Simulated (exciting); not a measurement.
**Cu K-edge absorption of Cu2O (Cuprite), all-electron BSE**

Wanted: the near-edge spectrum and the bound core excitons at the Cu K edge of Cu2O (Cuprite).

Method: X-ray absorption, core-level Bethe-Salpeter equation, exchange and statically screened direct term, Tamm-Dancoff, all-electron LAPW+lo LDA, in exciting sodium.

The database entry behind the starting cell differs from later determinations by our own check (0.1 to 0.3 % short, probably kX units), so it need not match the best structure at ambient conditions.

## Step 1: Set-up

The structure is cubic, space group Pn-3m (No. 224). Conventional cell: a = 4.260 Å, b = 4.260 Å, c = 4.260 Å, α = 90.00°, β = 90.00°, γ = 90.00°. Cu has 2 O at 1.84 Å nearest. Nearest to O lie 4 Cu at 1.84 Å. Farther neighbours and most contacts between anions are not listed.

Coordinates:

```xyz
6
Lattice="4.2600 0.0000 0.0000 0.0000 4.2600 0.0000 0.0000 0.0000 4.2600" Properties=species:S:1:pos:R:3 pbc="T T T"
Cu    3.1950    1.0650    3.1950
Cu    3.1950    3.1950    1.0650
Cu    1.0650    3.1950    3.1950
Cu    1.0650    1.0650    1.0650
O     2.1300    2.1300    2.1300
O     0.0000    0.0000    0.0000
```

Differences between curves are given as r.m.s. difference over r.m.s. height.

## Step 2: Ground state

The species files are the program's own, with muffin-tin radii set in the input.

The input, input.xml:

```
<input>
  <title>Cu2O</title>
  <structure speciespath="." autormt="false" epslat="1.0e-5">
    <crystal>
      <basevect>8.0502332894 0.0000000000 0.0000000000</basevect>
      <basevect>0.0000000000 8.0502332894 0.0000000000</basevect>
      <basevect>0.0000000000 0.0000000000 8.0502332894</basevect>
    </crystal>
    <species speciesfile="Cu.xml" rmt="1.960">
      <atom coord="0.7500000000 0.2500000000 0.7500000000"/>
      <atom coord="0.7500000000 0.7500000000 0.2500000000"/>
      <atom coord="0.2500000000 0.7500000000 0.7500000000"/>
      <atom coord="0.2500000000 0.2500000000 0.2500000000"/>
    </species>
    <species speciesfile="O.xml" rmt="1.421">
      <atom coord="0.5000000000 0.5000000000 0.5000000000"/>
      <atom coord="0.0000000000 0.0000000000 0.0000000000"/>
    </species>
  </structure>
  <groundstate do="fromscratch" xctype="LDA_PW" ngridk="4 4 4" rgkmax="7" gmaxvr="14" nempty="8" swidth="0.001" maxscl="100" epsengy="1e-5"/>
</input>
```

Launch:

```bash
OMP_NUM_THREADS=1 mpirun -n 4 exciting
```

Numbers of over 12 decimals in the logs are rounded to 6 here.

Log:

```text
EXCITING SODIUM started
********************************************************************************
* Ground-state run starting from atomic densities                              *
********************************************************************************
+ Starting initialization                                                      +
[... lattice and species ...]
 Spin treatment                             :    spin-unpolarised
 Number of Bravais lattice symmetries       :      48
[...]
valence-band maximum at    1      0.0000  0.0000  0.0000
     conduction-band minimum at    1      0.0000  0.0000  0.0000
+ Self-consistent loop stopped                                                 +
 STATE.OUT is written
********************************************************************************
* Groundstate module stopped                                                   *
********************************************************************************
 Total time spent (seconds)                 :       117.29
| EXCITING SODIUM stopped                                                      =
[key lines of the parts left out:]
Total energy                               :     -6759.50583040
Fermi energy                               :         0.19448636
```

Run time: 2 min. Hardware: 4 MPI ranks of Arm Neoverse V1, shared host.

The mesh shows a gap of 0.54 eV. Core levels (Dirac, from the valence top):

```csv
atom,level,energy (eV)
Cu,2s1/2,-1057.5
Cu,2p1/2,-927.2
Cu,2p3/2,-906.8
Cu,3s1/2,-111.2
O,1s1/2,-503.5
```

## Step 3: A richer basis for the empty states

Each species file gets more local orbitals, built from u and its energy derivative at 0.15 Ha and u at 0.9 Ha.

input.xml is that of step 2.

The input, SPECIES.xml, added lines:

```
<lo l="L">  <!-- L = 0, 1, 2 -->
  <wf matchingOrder="0" trialEnergy="0.1500" searchE="false"/>
  <wf matchingOrder="1" trialEnergy="0.1500" searchE="false"/>
  <wf matchingOrder="0" trialEnergy="0.9000" searchE="false"/>
</lo>
```

Launch:

```bash
OMP_NUM_THREADS=1 mpirun -n 4 exciting
```

Log:

```text
EXCITING SODIUM started
********************************************************************************
* Ground-state run starting from atomic densities                              *
********************************************************************************
+ Starting initialization                                                      +
[... lattice and species ...]
 Spin treatment                             :    spin-unpolarised
 Number of Bravais lattice symmetries       :      48
[...]
valence-band maximum at    1      0.0000  0.0000  0.0000
     conduction-band minimum at    1      0.0000  0.0000  0.0000
+ Self-consistent loop stopped                                                 +
 STATE.OUT is written
********************************************************************************
* Groundstate module stopped                                                   *
********************************************************************************
 Total time spent (seconds)                 :       128.17
| EXCITING SODIUM stopped                                                      =
[key lines of the parts left out:]
Total energy                               :     -6759.50911196
Fermi energy                               :         0.19528312
```

It took 2.1 min on 4 MPI ranks.

Against the first ground state the total energy moves by -15 meV an atom and the gap by 0.00 eV.

## Step 4: Screening, kernels and BSE for Cu atom 1

The absorber has 2 O at 1.84 Å (linear, site symmetry -3m).

Changes to input.xml since step 3:

```diff
@@ -19,3 +19,20 @@
   </structure>
-  <groundstate do="fromscratch" xctype="LDA_PW" ngridk="4 4 4" rgkmax="7" gmaxvr="14" nempty="8" swidth="0.001" maxscl="100" epsengy="1e-5"/>
+  <groundstate do="skip" xctype="LDA_PW" ngridk="4 4 4" rgkmax="7" gmaxvr="14" nempty="8" swidth="0.001" maxscl="100" epsengy="1e-5"/>
+  <xs xstype="BSE" ngridk="4 4 4" ngridq="4 4 4" vkloff="0.097 0.273 0.493" rgkmax="7" nempty="32" gqmax="3" lmaxapwwf="5" lmaxemat="2" broad="0.02866" tevout="true">
+    <energywindow intv="324.014 325.631" points="439"/>
+    <screening screentype="full" nempty="54"/>
+    <BSE xas="true" xasspecies="1" xasatom="1" xasedge="K" bsetype="singlet" nstlxas="1 28"/>
+    <qpointset>
+      <qpoint>0 0 0</qpoint>
+    </qpointset>
+    <plan>
+      <doonly task="xsgeneigvec"/>
+      <doonly task="writepmatxs"/>
+      <doonly task="scrgeneigvec"/>
+      <doonly task="scrwritepmat"/>
+      <doonly task="screen"/>
+      <doonly task="scrcoulint"/>
+      <doonly task="exccoulint"/>
+    </plan>
+  </xs>
 </input>
```

The input, input.xml for the last start (plan only):

```
  <plan>
    <doonly task="bse"/>
  </plan>
```

Launch:

```bash
OMP_NUM_THREADS=1 mpirun -n 4 exciting
OMP_NUM_THREADS=4 exciting
```

Log:

```text
| EXCITING SODIUM started for task xsgeneigvec ( 301)                          =
One-shot GS runs for BSE calculations
One-shot GS runs for k+qmt/2 grids
Info(xsgeneigvec): Generating eigenvectors for Q-point      1
Info(xsgeneigvec): Generation of eigenvectors finished
| EXCITING SODIUM started for task writepmatxs ( 320)                          =
Info(writepmatxs): Momentum matrix elements finished
| EXCITING SODIUM started for task scrgeneigvec ( 401)                         =
One-shot GS runs for BSE calculations
One-shot GS runs for k+qmt/2 grids
[...]
Info(setup_bse_block): Setting up RR part of hamiltonian
Info(setup_bse_block): Singlet spin state
Info(bse): Diagonalizing RR Hamiltonian (TDA)
Info(bse): Invoking Lapack routine ZHEEVR
      3584 eigen solutions found in the interval:
         i1=       1 i2=    3584
Info(bse): Writing excition energies and oscillator strengths to text file.
Info(makespectrum_dist): Making spectrum using formula for coupling with time reversed AR basis.
Info(makespectrum_dist): Using formalism for vanishing momentum transfer.
Info(writederived): Writing quantities derived from the macroscopic dielectric function.
Info(bselauncher): Spectrum finished for iqmt=  1
Info(bselauncher): All done for BSE type singlet
```

The job ended after 27 min (4 MPI ranks).

Wall time by task: xsgeneigvec 43 s, writepmatxs 12 s, scrgeneigvec 42 s, scrwritepmat 8.2 s, screen 6.5 min, scrcoulint 8 min, exccoulint 9.9 min, bse 25 s.

The Cu K spectrum of Cu atom 1 (energy from the Kohn–Sham onset, core level to the lowest empty state found on the meshes used, 8828.88 eV; the ground-state mesh sets it, and the shifted mesh has its lowest transition 0.18 eV above it; Im ε scaled to the maximum of the singlet run; cut below the end of the band set):

```
E (eV)  Im ε
  -4.0  0.03
  -3.5  0.03
  -3.0  0.03
  -2.5  0.04
  -2.0  0.05
  -1.5  0.06
  -1.0  0.08
  -0.5  0.12
   0.0  0.18
   0.5  0.30
   1.0  0.44
   1.5  0.48
   2.0  0.45
   2.5  0.39
   3.0  0.35
   3.5  0.33
   4.0  0.33
   4.5  0.35
   5.0  0.37
   5.5  0.39
   6.0  0.40
   6.5  0.43
   7.0  0.48
   7.5  0.53
   8.0  0.55
   8.5  0.56
   9.0  0.57
   9.5  0.60
  10.0  0.64
  10.5  0.67
  11.0  0.74
  11.5  0.85
  12.0  0.94
  12.5  0.96
  13.0  0.92
  13.5  0.89
  14.0  0.95
  14.5  1.00
  15.0  0.98
  15.5  0.91
  16.0  0.83
  16.5  0.77
  17.0  0.73
  17.5  0.72
  18.0  0.71
  18.5  0.64
  19.0  0.58
  19.5  0.54
```

Maxima (height): 1.5 eV (0.48), 12.3 eV (0.96) and 14.7 eV (1.00).

The Hamiltonian has 3584 rows. The lowest groups of eigenvalues and the brightest ones, on the scale above (the program counts from the shifted mesh's onset, 0.18 eV higher). Core spinors bring spin-forbidden partners, so dark means forbidden by spin or by symmetry, and the shifted mesh splits states that symmetry would keep together:

```
energy (eV)  states within 10 meV  relative strength
     -0.332                     2               dark
     -0.029                     2             0.0065
      0.069                     2             0.0080
      0.207                     2             0.0060
      0.255                     2              0.022
      0.376                     2             0.0076
      0.520                     2              0.055
      0.848                     2               0.77
      9.507                     4               1.00
      9.898                     4               0.92
     14.113                     4               0.87
     15.431                     4               0.94
     15.646                     4               0.86
     17.936                     2               0.97
```

## Step 5: Independent particles

Changes to input.xml since step 4:

```diff
@@ -23,3 +23,3 @@
     <screening screentype="full" nempty="54"/>
-    <BSE xas="true" xasspecies="1" xasatom="1" xasedge="K" bsetype="singlet" nstlxas="1 28"/>
+    <BSE xas="true" xasspecies="1" xasatom="1" xasedge="K" bsetype="IP" nstlxas="1 28"/>
     <qpointset>
@@ -28,9 +28,3 @@
     <plan>
-      <doonly task="xsgeneigvec"/>
-      <doonly task="writepmatxs"/>
-      <doonly task="scrgeneigvec"/>
-      <doonly task="scrwritepmat"/>
-      <doonly task="screen"/>
-      <doonly task="scrcoulint"/>
-      <doonly task="exccoulint"/>
+      <doonly task="bse"/>
     </plan>
```

Launch:

```bash
OMP_NUM_THREADS=4 exciting
```

Log:

```text
| EXCITING SODIUM started for task bse ( 445)                                  =
Info(bselauncher): Init time:    0.584194
Info(bselauncher): Setting up and diagonalizing BSE Hamiltonian.
Info(bselauncher): Using momentum transfer vectors from list :   1 to  1
Info(bselauncher): Distributing qmt-points over   1 processes.
Info(bselauncher): BSE type: IP
Info(bselauncher): Momentum transfer list index: iqmt=  1
Info(bselauncher): Momentum transfer: vqmtl=   0.000   0.000   0.000
Info(bse): Inspecting occupations...
Info(setranges_modxs): Number of non-reduced k-points:       64
[...]
highest unoccupied state:  68
  Opening gap with a scissor of:      0.000/H      0.000/eV
Info(select_transitions): Number of participating transitions:    3584
Info(bse): Selecting transitions...
Info(bse):bsegap (eV):  8829.056626
Info(bse): IP requested, nothing much to do
Info(bse): Writing excition energies and oscillator strengths to text file.
Info(makespectrum_dist): Making spectrum using formula for coupling with time reversed AR basis.
Info(makespectrum_dist): Using formalism for vanishing momentum transfer.
Info(writederived): Writing quantities derived from the macroscopic dielectric function.
Info(bselauncher): Spectrum finished for iqmt=  1
Info(bselauncher): All done for BSE type IP
```

The job ended after 1.5 s (4 threads).

Maxima (height): 2.5 eV (0.38), 13.1 eV (0.95) and 15.2 eV (1.09). The spectrum differs from the singlet run by 17 % r.m.s. Moving the earlier curve by +1.0 eV leaves 8 %. The highest maximum lies at 15.2 eV (1.09), against 14.7 eV (1.00).

## Step 6: Exchange alone

Changes to input.xml since step 5:

```diff
@@ -23,3 +23,3 @@
     <screening screentype="full" nempty="54"/>
-    <BSE xas="true" xasspecies="1" xasatom="1" xasedge="K" bsetype="IP" nstlxas="1 28"/>
+    <BSE xas="true" xasspecies="1" xasatom="1" xasedge="K" bsetype="RPA" nstlxas="1 28"/>
     <qpointset>
```

Launch:

```bash
OMP_NUM_THREADS=4 exciting
```

Log:

```text
| EXCITING SODIUM started for task bse ( 445)                                  =
Info(bselauncher): Init time:    0.585447
Info(bselauncher): Setting up and diagonalizing BSE Hamiltonian.
Info(bselauncher): Using momentum transfer vectors from list :   1 to  1
Info(bselauncher): Distributing qmt-points over   1 processes.
Info(bselauncher): BSE type: RPA
Info(bselauncher): Momentum transfer list index: iqmt=  1
Info(bselauncher): Momentum transfer: vqmtl=   0.000   0.000   0.000
Info(bse): Inspecting occupations...
Info(setranges_modxs): Number of non-reduced k-points:       64
[...]
Info(setup_bse_block): Setting up RR part of hamiltonian
Info(setup_bse_block): Using RPA approximation
Info(bse): Diagonalizing RR Hamiltonian (TDA)
Info(bse): Invoking Lapack routine ZHEEVR
      3584 eigen solutions found in the interval:
         i1=       1 i2=    3584
Info(bse): Writing excition energies and oscillator strengths to text file.
Info(makespectrum_dist): Making spectrum using formula for coupling with time reversed AR basis.
Info(makespectrum_dist): Using formalism for vanishing momentum transfer.
Info(writederived): Writing quantities derived from the macroscopic dielectric function.
Info(bselauncher): Spectrum finished for iqmt=  1
Info(bselauncher): All done for BSE type RPA
```

Run time: 26 s. Hardware: 4 threads.

Maxima (height): 2.5 eV (0.38), 13.1 eV (0.95) and 15.2 eV (1.09). The spectrum is that of the independent-particle run within 1 %.

## Step 7: Ground state with other settings

In this try the input is made faulty on purpose, to show what that does.

The input, input.xml:

```
<input>
  <title>Cu2O</title>
  <structure speciespath="." autormt="false" epslat="1.0e-5">
    <crystal>
      <basevect>8.0502332894 0.0000000000 0.0000000000</basevect>
      <basevect>0.0000000000 8.0502332894 0.0000000000</basevect>
      <basevect>0.0000000000 0.0000000000 8.0502332894</basevect>
    </crystal>
    <species speciesfile="Cu.xml" rmt="1.960">
      <atom coord="0.7500000000 0.2500000000 0.7500000000"/>
      <atom coord="0.7500000000 0.7500000000 0.2500000000"/>
      <atom coord="0.2500000000 0.7500000000 0.7500000000"/>
      <atom coord="0.2500000000 0.2500000000 0.2500000000"/>
    </species>
    <species speciesfile="O.xml" rmt="1.421">
      <atom coord="0.5000000000 0.5000000000 0.5000000000"/>
      <atom coord="0.0000000000 0.0000000000 0.0000000000"/>
    </species>
  </structure>
  <groundstate do="fromscratch" xctype="LDA_PW" ngridk="4 4 4" rgkmax="3.5" gmaxvr="14" nempty="8" swidth="0.001" maxscl="100" epsengy="1e-5"/>
</input>
```

SPECIES.xml, added lines is that of step 3.

Launch:

```bash
OMP_NUM_THREADS=1 mpirun -n 4 exciting
```

Log:

```text
EXCITING SODIUM started
********************************************************************************
* Ground-state run starting from atomic densities                              *
********************************************************************************
+ Starting initialization                                                      +
[... lattice and species ...]
 Spin treatment                             :    spin-unpolarised
 Number of Bravais lattice symmetries       :      48
[...]
valence-band maximum at    1      0.0000  0.0000  0.0000
     conduction-band minimum at    1      0.0000  0.0000  0.0000
+ Self-consistent loop stopped                                                 +
 STATE.OUT is written
********************************************************************************
* Groundstate module stopped                                                   *
********************************************************************************
 Total time spent (seconds)                 :        27.02
| EXCITING SODIUM stopped                                                      =
[key lines of the parts left out:]
Total energy                               :     -6757.79799778
Fermi energy                               :         0.18371911
```

Elapsed: 28 s, on 4 MPI ranks.

Against the second ground state the total energy moves by 7760 meV an atom and the gap by -0.07 eV.

(Continued in part 2 of 2.)

[Banner, clock and machine lines of the logs are left out without a mark of their own.]

[Logs are printed without paths, hosts, clocks, repeated set-up lines and the standing remarks that a program may print on its own settings, such as how far it seeks lower states.]

[Hosts, paths, dates, database ids (printed as entryN), source tags and the programs' standing remarks are cut or masked in the printed files.]
